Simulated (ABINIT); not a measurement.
## Completion of the band sum in GW: InP (F-43m)

Aim: few bands, with and without a completion of the sum over empty states, for InP (F-43m).

Calculated with ABINIT 10.8.3; PBE and many-body steps on it, plane waves.

### Step 1. Starting point

The structure is cubic, space group F-43m (No. 216). Conventional cell: a = 5.869 Å, b = 5.869 Å, c = 5.869 Å, α = 90.00°, β = 90.00°, γ = 90.00°. Nearest to In lie 4 P at 2.54 Å. P has 4 In at 2.54 Å nearest. Farther neighbours are not listed.

The cell and positions come from the Crystallography Open Database and are kept as given unless a step says otherwise.

### Step 2. Empty states on the mesh, 4×4×4 mesh, 171 bands

This step: ABINIT 10.8.3; DFT, PBE, plane waves, norm-conserving pseudopotentials.

The sums over transitions need many empty states on a uniform mesh; this step solves for them.

File run.abi:

```
acell 3*1.0 Angstrom
rprim 
  -0.000000000000 2.934350000000 2.934350000000
  2.934350000000 -0.000000000000 2.934350000000
  2.934350000000 2.934350000000 -0.000000000000
ntypat 2
znucl 49 15
natom 2
typat 1 2
xred 
  0.000000000000 0.000000000000 0.000000000000
  0.250000000000 0.250000000000 0.250000000000
pp_dirpath "pseudos"
pseudos "In.upf, P.upf"
ecut 33
ngkpt 4 4 4
nshiftk 1
shiftk 0 0 0
kptopt 1
chksymbreak 0
irdden 1
istwfk *1
nband 171
prtvol 0
optdriver 6
gwr_task "HDIAGO"
paral_kgb 0
occopt 1
indata_prefix "in"
outdata_prefix "out"
tmpdata_prefix "tmp"
```

Command:

```sh
OMP_NUM_THREADS=1 mpirun -n 8 abinit run.abi > log
```

The log of the run:

```text
.Version 10.8.3 of ABINIT. v10.8.2 released Aug 2026.

 Symmetries : space group F-4 3 m (#216); Bravais cF (face-center cubic)
[... echo of the input left out ...]
== DATASET  1 ==================================================================
-   mpi_nproc: 8, omp_nthreads: 1 (-1 if OMP is not activated)

--- !DatasetInfo
iteration_state: {dtset: 1, }
dimensions: {natom: 2, nkpt: 8, mband: 171, nsppol: 1, nspinor: 1, nspden: 1, mpw: 3119, }
cutoff_energies: {ecut:  33.0, pawecutdg:  -1.0, }
[...]
Direct band gap semiconductor
 Fundamental gap:     0.688 (eV)
   VBM:     4.922 (eV) at k: [ 0.0000E+00,  0.0000E+00,  0.0000E+00]
   CBM:     5.610 (eV) at k: [ 0.0000E+00,  0.0000E+00,  0.0000E+00]
 Direct gap:         0.688 (eV) at k: [ 0.0000E+00,  0.0000E+00,  0.0000E+00]

== END DATASET(S) ==============================================================
================================================================================

 -outvars: echo values of variables after computation  --------
           etotal      0.0000000000E+00
            nband         171
             nkpt           8
          spgroup         216
 [... the other variables as echoed above ...]

 Calculation completed.
```

It took 20 s on 8 MPI ranks of AMD EPYC 7R43, shared host; peak memory 4.6 GiB.

Numbers from this step:

```
gap                                                           : 0.6876 eV
k of the valence top                                          : 0, 0, 0
k of the conduction bottom                                    : 0, 0, 0
least direct gap                                              : 0.6876 eV
k points computed                                             : 8
lowest point of the top converged band, above the valence top : 108.3063 eV
```

On this mesh the gap is 0.688 eV.

The density comes from a self-consistent run that is not shown.

### Step 3. Screening, 4×4×4 mesh, 163 bands, screening to 190.5 eV

The RPA dielectric matrix is built and inverted for each q.

This step: RPA screening on PBE, plane waves, norm-conserving pseudopotentials.

run.abi, as its differences from that of step 2:

```diff
@@ -20,10 +20,11 @@
 chksymbreak 0
-irdden 1
 istwfk *1
-nband 171
-prtvol 0
-optdriver 6
-gwr_task "HDIAGO"
-paral_kgb 0
 occopt 1
+irdwfk 1
+optdriver 3
+nband 163
+ecuteps 7
+inclvkb 2
+awtr 1
+symchi 1
 indata_prefix "in"
```

The log of the run:

```text
.Version 10.8.3 of ABINIT. v10.8.2 released Aug 2026.

 Symmetries : space group F-4 3 m (#216); Bravais cF (face-center cubic)
[... echo of the input left out ...]
== DATASET  1 ==================================================================
-   mpi_nproc: 8, omp_nthreads: 1 (-1 if OMP is not activated)

--- !DatasetInfo
iteration_state: {dtset: 1, }
dimensions: {natom: 2, nkpt: 8, mband: 163, nsppol: 1, nspinor: 1, nspden: 1, mpw: 3119, }
cutoff_energies: {ecut:  33.0, pawecutdg:  -1.0, }
electrons: {nelect:   2.60000000E+01, charge:   0.00000000E+00, occopt:   1.00000000E+00, tsmear:   1.00000000E-02, }

 SCREENING: Calculation of the susceptibility and dielectric matrices

 Based on a program developped by R.W. Godby, V. Olevano, G. Onida, and L. Reining.
 Incorporated in ABINIT by V. Olevano, G.-M. Rignanese, and M. Torrent.
.Using double precision arithmetic ; gwpc =  8

[... cell and pseudopotentials left out ...]
--------------------------------------------------------------------------------

 ==== K-mesh for the wavefunctions ====
 Number of points in the irreducible wedge :     8
[... list of points left out ...]
 Together with 24 symmetry operations and time-reversal symmetry
 yields    64 points in the full Brillouin Zone.

 ==== Q-mesh for the screening function ====
 Number of points in the irreducible wedge :     8
[... list of points left out ...]
 Together with 24 symmetry operations and time-reversal symmetry
 yields    64 points in the full Brillouin Zone.

 setmesh: FFT mesh size selected  =    30x   30x   30
          total number of points  =        27000

 vcoul_init : cutoff-mode = AUXILIARY_FUNCTION
 q-points for optical limit:   1
     1)      0.000010    0.000020    0.000030

- screening: taking advantage of time-reversal symmetry
- Maximum band index for partially occupied states nbvw = 13
- Remaining bands to be divided among processors   nbcw = 150
- Number of bands treated by each node ~18

 Number of electrons calculated from density =   26.0000; Expected =   26.0000
 average of density, n =  0.076245
 r_s =    1.4630
 omega_plasma =   26.6355 [eV]

 calculating chi0 at frequencies [eV] :
  1    0.000000E+00    0.000000E+00
  2    0.000000E+00    2.663552E+01

--------------------------------------------------------------------------------
  q-point number  1        q = ( 0.000000, 0.000000, 0.000000) [r.l.u.]
--------------------------------------------------------------------------------
[... chi0 elements left out ...]
 For q-point:  0.000010 0.000020 0.000030
  dielectric constant =  47.1978
  dielectric constant without local fields =  49.8103

  Average fulfillment of the sum rule on Im[epsilon] for q-point    1 :     74.02  [%]
[... wings left out ...]
  q-point number  2        q = ( 0.250000, 0.000000, 0.000000) [r.l.u.]
--------------------------------------------------------------------------------
[... chi0 elements left out ...]
  Average fulfillment of the sum rule on Im[epsilon] for q-point    2 :     84.09  [%]

 [... 6 further q-points ...]
```

Elapsed: 28 s, on 8 MPI ranks; peak memory 1.7 GiB; 3.8 min of CPU time.

Numbers from this step:

```
ε∞ with local fields, on this mesh, along the program's q direction : 47.20
the same without local fields                                       : 49.81
plasma frequency                                                    : 26.64 eV
plane waves in the screening matrix                                 : 307
```

Local fields lower ε∞ by 5 %. On a Γ-centred mesh this coarse the value itself is usually too large, while a short band sum pulls it down.

### Step 4. 163 bands

The self-energy is evaluated for the states that the input lists, and the levels follow from it, in one-shot runs by the linearised quasiparticle equation.

This step: G0W0 on PBE, plane waves, norm-conserving pseudopotentials.

run.abi, as its differences from that of step 3:

```diff
@@ -23,8 +23,15 @@
 irdwfk 1
-optdriver 3
+optdriver 4
 nband 163
+gwcalctyp 0
+ecutsigx 33
+symsigma 1
+nkptgw 1
+kptgw 
+  0.0000000000 0.0000000000 0.0000000000
+bdgw 
+  11 17
 ecuteps 7
-inclvkb 2
-awtr 1
-symchi 1
+irdscr 1
+ppmodel 1
 indata_prefix "in"
```

The log of the run:

```text
.Version 10.8.3 of ABINIT. v10.8.2 released Aug 2026.

 Symmetries : space group F-4 3 m (#216); Bravais cF (face-center cubic)
[... echo of the input left out ...]
== DATASET  1 ==================================================================
-   mpi_nproc: 8, omp_nthreads: 1 (-1 if OMP is not activated)

--- !DatasetInfo
iteration_state: {dtset: 1, }
dimensions: {natom: 2, nkpt: 8, mband: 163, nsppol: 1, nspinor: 1, nspden: 1, mpw: 3119, }
cutoff_energies: {ecut:  33.0, pawecutdg:  -1.0, }
electrons: {nelect:   2.60000000E+01, charge:   0.00000000E+00, occopt:   1.00000000E+00, tsmear:   1.00000000E-02, }

 SIGMA: Calculation of the GW corrections

 Based on a program developped by R.W. Godby, V. Olevano, G. Onida, and L. Reining.
 Incorporated in ABINIT by V. Olevano, G.-M. Rignanese, and M. Torrent.
.Using double precision arithmetic ; gwpc =  8

[... cell and pseudopotentials left out ...]
--------------------------------------------------------------------------------

 ==== K-mesh for the wavefunctions ====
 Number of points in the irreducible wedge :     8
[... list of points left out ...]
 Together with 24 symmetry operations and time-reversal symmetry
 yields    64 points in the full Brillouin Zone.

 ==== Q-mesh for screening function ====
 Number of points in the irreducible wedge :     8
[... list of points left out ...]
 Together with 24 symmetry operations and time-reversal symmetry
 yields    64 points in the full Brillouin Zone.

 vcoul_init : cutoff-mode = AUXILIARY_FUNCTION
 q-points for optical limit:   1
     1)      0.000010    0.000020    0.000030
 setmesh: FFT mesh size selected  =    45x   45x   45
          total number of points  =        91125

 Number of electrons calculated from density =   26.0000; Expected =   26.0000
 average of density, n =  0.076245
 r_s =    1.4630
 omega_plasma =   26.6355 [eV]

 === KS Band Gaps ===
  >>>> For spin  1
   Minimum direct gap =   0.6876 [eV], located at k-point      :   0.0000  0.0000  0.0000
   Fundamental gap    =   0.6876 [eV], Top of valence bands at :   0.0000  0.0000  0.0000
                                       Bottom of conduction at :   0.0000  0.0000  0.0000
 SIGMA fundamental parameters:
 PLASMON POLE MODEL  1
 number of plane-waves for SigmaX                 3119
 number of plane-waves for SigmaC and W            307
 number of plane-waves for wavefunctions          3119
 number of bands                                   163
 number of independent spin polarizations            1
 number of spinorial components                      1
 number of k-points in IBZ                           8
 number of q-points in IBZ                           8
 number of symmetry operations                      24
 number of k-points in BZ                           64
 number of q-points in BZ                           64
 number of frequencies for dSigma/dE                 9
 frequency step for dSigma/dE [eV]                0.25
 number of omega for Sigma on real axis              0
 max omega for Sigma on real axis  [eV]           0.00
 zcut for avoiding poles [eV]                     0.10

 EPSILON^-1 parameters (SCR file):
 dimension of the eps^-1 matrix on file            307
 dimension of the eps^-1 matrix used               307
 number of plane-waves for wavefunctions          3119
 number of bands                                   163
 number of q-points in IBZ                           8
 number of frequencies                               2
 number of real frequencies                          1
 number of imag frequencies                          1

 matrix elements of self-energy operator (all in [eV])

 Perturbative Calculation

--- !SelfEnergy_ee
iteration_state: {dtset: 1, }
kpoint     : [   0.000,    0.000,    0.000, ]
spin       : 1
KS_gap     :    0.688
QP_gap     :    1.347
Delta_QP_KS:    0.659
data: !SigmaeeData |
     Band     E0 <VxcDFT>   SigX SigC(E0)      Z dSigC/dE  Sig(E)    E-E0       E
       11   4.922 -12.904 -14.799   1.090   0.776  -0.289 -13.528  -0.624   4.298
       12   4.922 -12.904 -14.799   1.090   0.776  -0.289 -13.528  -0.624   4.298
       13   4.922 -12.904 -14.799   1.090   0.776  -0.289 -13.528  -0.624   4.298
       14   5.610 -11.727  -7.731  -3.952   0.790  -0.265 -11.692   0.035   5.645
       15   9.010 -10.776  -6.305  -4.314   0.794  -0.259 -10.652   0.124   9.134
       16   9.010 -10.776  -6.305  -4.314   0.794  -0.259 -10.652   0.124   9.134
       17   9.010 -10.776  -6.305  -4.314   0.794  -0.259 -10.652   0.124   9.134

== END DATASET(S) ==============================================================
================================================================================

 -outvars: echo values of variables after computation  --------
           etotal      0.0000000000E+00
            nband         163
             nkpt           8
          spgroup         216
 [... the other variables as echoed above ...]

 Calculation completed.
```

Elapsed: 9.4 s, on 8 MPI ranks; peak memory 1.7 GiB; 72 s of CPU time.

Numbers from this step:

| Item | Value |
| --- | --- |
| G0W0 gap on the points computed | 1.347 eV |
| starting gap on the mesh | 0.6876 eV |
| k of the valence top | 0, 0, 0 |
| k of the conduction bottom | 0, 0, 0 |
| Z at the valence top | 0.776 |
| Z at the conduction bottom | 0.79 |
| least direct G0W0 gap on the computed points | 1.347 eV |

The gap on the mesh goes from 0.69 eV to 1.35 eV, a correction of +0.66 eV.

### Step 5. Screening, 4×4×4 mesh, 26 bands, screening to 190.5 eV

This step: RPA screening on PBE, plane waves, norm-conserving pseudopotentials.

run.abi, as its differences from that of step 4:

```diff
@@ -23,15 +23,8 @@
 irdwfk 1
-optdriver 4
-nband 163
-gwcalctyp 0
-ecutsigx 33
-symsigma 1
-nkptgw 1
-kptgw 
-  0.0000000000 0.0000000000 0.0000000000
-bdgw 
-  11 17
+optdriver 3
+nband 26
 ecuteps 7
-irdscr 1
-ppmodel 1
+inclvkb 2
+awtr 1
+symchi 1
 indata_prefix "in"
```

The log of the run:

```text
.Version 10.8.3 of ABINIT. v10.8.2 released Aug 2026.

 Symmetries : space group F-4 3 m (#216); Bravais cF (face-center cubic)
[... echo of the input left out ...]
== DATASET  1 ==================================================================
-   mpi_nproc: 8, omp_nthreads: 1 (-1 if OMP is not activated)

--- !DatasetInfo
iteration_state: {dtset: 1, }
dimensions: {natom: 2, nkpt: 8, mband: 26, nsppol: 1, nspinor: 1, nspden: 1, mpw: 3119, }
cutoff_energies: {ecut:  33.0, pawecutdg:  -1.0, }
electrons: {nelect:   2.60000000E+01, charge:   0.00000000E+00, occopt:   1.00000000E+00, tsmear:   1.00000000E-02, }

 SCREENING: Calculation of the susceptibility and dielectric matrices

 Based on a program developped by R.W. Godby, V. Olevano, G. Onida, and L. Reining.
 Incorporated in ABINIT by V. Olevano, G.-M. Rignanese, and M. Torrent.
.Using double precision arithmetic ; gwpc =  8

[... cell and pseudopotentials left out ...]
--------------------------------------------------------------------------------

 ==== K-mesh for the wavefunctions ====
 Number of points in the irreducible wedge :     8
[... list of points left out ...]
 Together with 24 symmetry operations and time-reversal symmetry
 yields    64 points in the full Brillouin Zone.

 ==== Q-mesh for the screening function ====
 Number of points in the irreducible wedge :     8
[... list of points left out ...]
 Together with 24 symmetry operations and time-reversal symmetry
 yields    64 points in the full Brillouin Zone.

 setmesh: FFT mesh size selected  =    30x   30x   30
          total number of points  =        27000

 vcoul_init : cutoff-mode = AUXILIARY_FUNCTION
 q-points for optical limit:   1
     1)      0.000010    0.000020    0.000030

- screening: taking advantage of time-reversal symmetry
- Maximum band index for partially occupied states nbvw = 13
- Remaining bands to be divided among processors   nbcw = 13
- Number of bands treated by each node ~1

 Number of electrons calculated from density =   26.0000; Expected =   26.0000
 average of density, n =  0.076245
 r_s =    1.4630
 omega_plasma =   26.6355 [eV]

 calculating chi0 at frequencies [eV] :
  1    0.000000E+00    0.000000E+00
  2    0.000000E+00    2.663552E+01

--------------------------------------------------------------------------------
  q-point number  1        q = ( 0.000000, 0.000000, 0.000000) [r.l.u.]
--------------------------------------------------------------------------------
[... chi0 elements left out ...]
 For q-point:  0.000010 0.000020 0.000030
  dielectric constant =  46.6006
  dielectric constant without local fields =  49.6956

  Average fulfillment of the sum rule on Im[epsilon] for q-point    1 :     15.83  [%]
[... wings left out ...]
  q-point number  2        q = ( 0.250000, 0.000000, 0.000000) [r.l.u.]
--------------------------------------------------------------------------------
[... chi0 elements left out ...]
  Average fulfillment of the sum rule on Im[epsilon] for q-point    2 :     31.08  [%]

 [... 6 further q-points ...]
```

Elapsed: 10 s, on 8 MPI ranks; peak memory 1.1 GiB.

This step gave:

```yaml
eps_infinity_with_local_fields_on_this_mesh_along_the_program_s_q_direction: 46.60
the_same_without_local_fields: 49.70
plasma_frequency: 26.64 eV
plane_waves_in_the_screening_matrix: 307
```

[end of part 1 of 2]

[Paths, hosts, dates, memory and timing lines, banners, echoed tables and standing remarks are left out of the program output.]

[Logs are printed without paths, hosts, clocks, repeated set-up lines and the standing remarks that a program may print on its own settings, such as how far it seeks lower states.]

[Runs of the session that timed out or met a known fault of the program may be left out.]

[Hosts, paths, dates, database ids (printed as entryN), source tags and the programs' standing remarks are cut or masked in the printed files.]

[G0W0 gaps are taken among the corrected bands and points alone; a level outside them can change the order at an edge.]

[Where the unnamed code stands beside ABINIT at settings called matched, ABINIT's density can come from a denser mesh and the files from another edition; pairs whose starting gaps differed by over 0.03 eV were left out, so agreement reads better than it is.]
